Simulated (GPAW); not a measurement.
The O K edge of atom 3 in AgRhO2 (R-3m), with 3 Rh at 2.07 Å and 1 Ag at 2.15 Å (distorted tetrahedral, site symmetry 3m), was computed in 2 ways: excited-electron core hole (neutral cell) and no core hole. Program and functional: GPAW, LDA, Gaussian full width 0.9 eV up to 4 eV, rising linearly to 3.5 eV at 25 eV; cells of 4 and 28 atoms (the run without a hole in the smaller).

Each run is counted from its own lowest empty level or Fermi level and scaled to a mean of 1 over its first 20 eV.

```
E (eV)  run 1  run 2
  -2.0   0.00   0.00
  -1.0   0.00   0.01
   0.0   0.36   1.04
   1.0   2.09   3.54
   2.0   4.32   1.41
   3.0   0.77   0.17
   4.0   0.10   0.08
   5.0   0.38   0.55
   6.0   0.46   0.56
   7.0   0.64   0.96
   8.0   0.74   1.17
   9.0   0.94   1.65
  10.0   1.51   1.91
  11.0   1.53   1.35
  12.0   1.23   1.01
  13.0   1.04   0.86
  14.0   0.73   0.63
  15.0   0.57   0.57
  16.0   0.58   0.66
  17.0   0.65   0.74
  18.0   0.65   0.69
  19.0   0.54   0.55
  20.0   0.40   0.45
  21.0   0.34   0.45
  22.0   0.38   0.56
  23.0   0.46   0.69
  24.0   0.53   0.78
  25.0   0.60   0.87
  26.0   0.66   0.93
  27.0   0.68   0.94
  28.0   0.68   0.93
  29.0   0.67   0.95
  30.0   0.70   1.03
  31.0   0.79   1.15
  32.0   0.91   1.21
```

**Question.** Which run is which?

Run 1: no core hole (area from −2 to 6 eV 8.3, main maxima 1.9 eV (4.36), 10.5 eV (1.64) and 17.5 eV (0.67)). Run 2: excited-electron core hole (neutral cell) (area from −2 to 6 eV 7.0, main maxima 1.0 eV (3.54), 9.8 eV (1.93) and 17.2 eV (0.74)). With each curve scaled to its own mean, the area from −2 to 6 eV with the hole is 7.0 against 8.3, and the centre of weight from −1 to 20 eV moves by +0.2 eV (first and strongest maxima below 20 eV: 1.9 eV (4.36), 10.5 eV (1.64) and 17.5 eV (0.67) without the hole, 1.0 eV (3.54), 9.8 eV (1.93) and 17.2 eV (0.74) with it): the near-edge weight falls against the higher-lying part.

Measured cost of the runs behind these results (GPAW, LDA, AgRhO2, cutoff 500 eV), all on 4 MPI ranks of Intel Xeon 6975P-C (Granite Rapids), shared host:

| run | atoms | k-mesh | spectrum's k-mesh | empty bands | core hole | wall time |
| --- | --- | --- | --- | --- | --- | --- |
| SCF | 4 | 9×9×9 | – | – | – | 68 s |
| core-level spectrum | 4 | 13×13×13 | 8×8×8 | 40 | – | 5.6 min |
| core-level spectrum | 28 | 3×3×3 | 3×3×3 | 259 | XCH | 7.6 min |

[Banner, clock and machine lines of the logs are left out without a mark of their own.]

[Logs are printed without paths, hosts, clocks, repeated set-up lines and the standing remarks that a program may print on its own settings, such as how far it seeks lower states.]

[Hosts, paths, dates, database ids (printed as entryN), source tags and the programs' standing remarks are cut or masked in the printed files.]

[Lists of maxima count a maximum above −3 eV only where it reaches 4 % of the highest in the window and stands out from its surroundings by 2 % of it (1.5 % where it reaches 55 %); shoulders and weaker maxima are passed over, and of the rest the first, up to two pre-edge ones and the few strongest are named.]
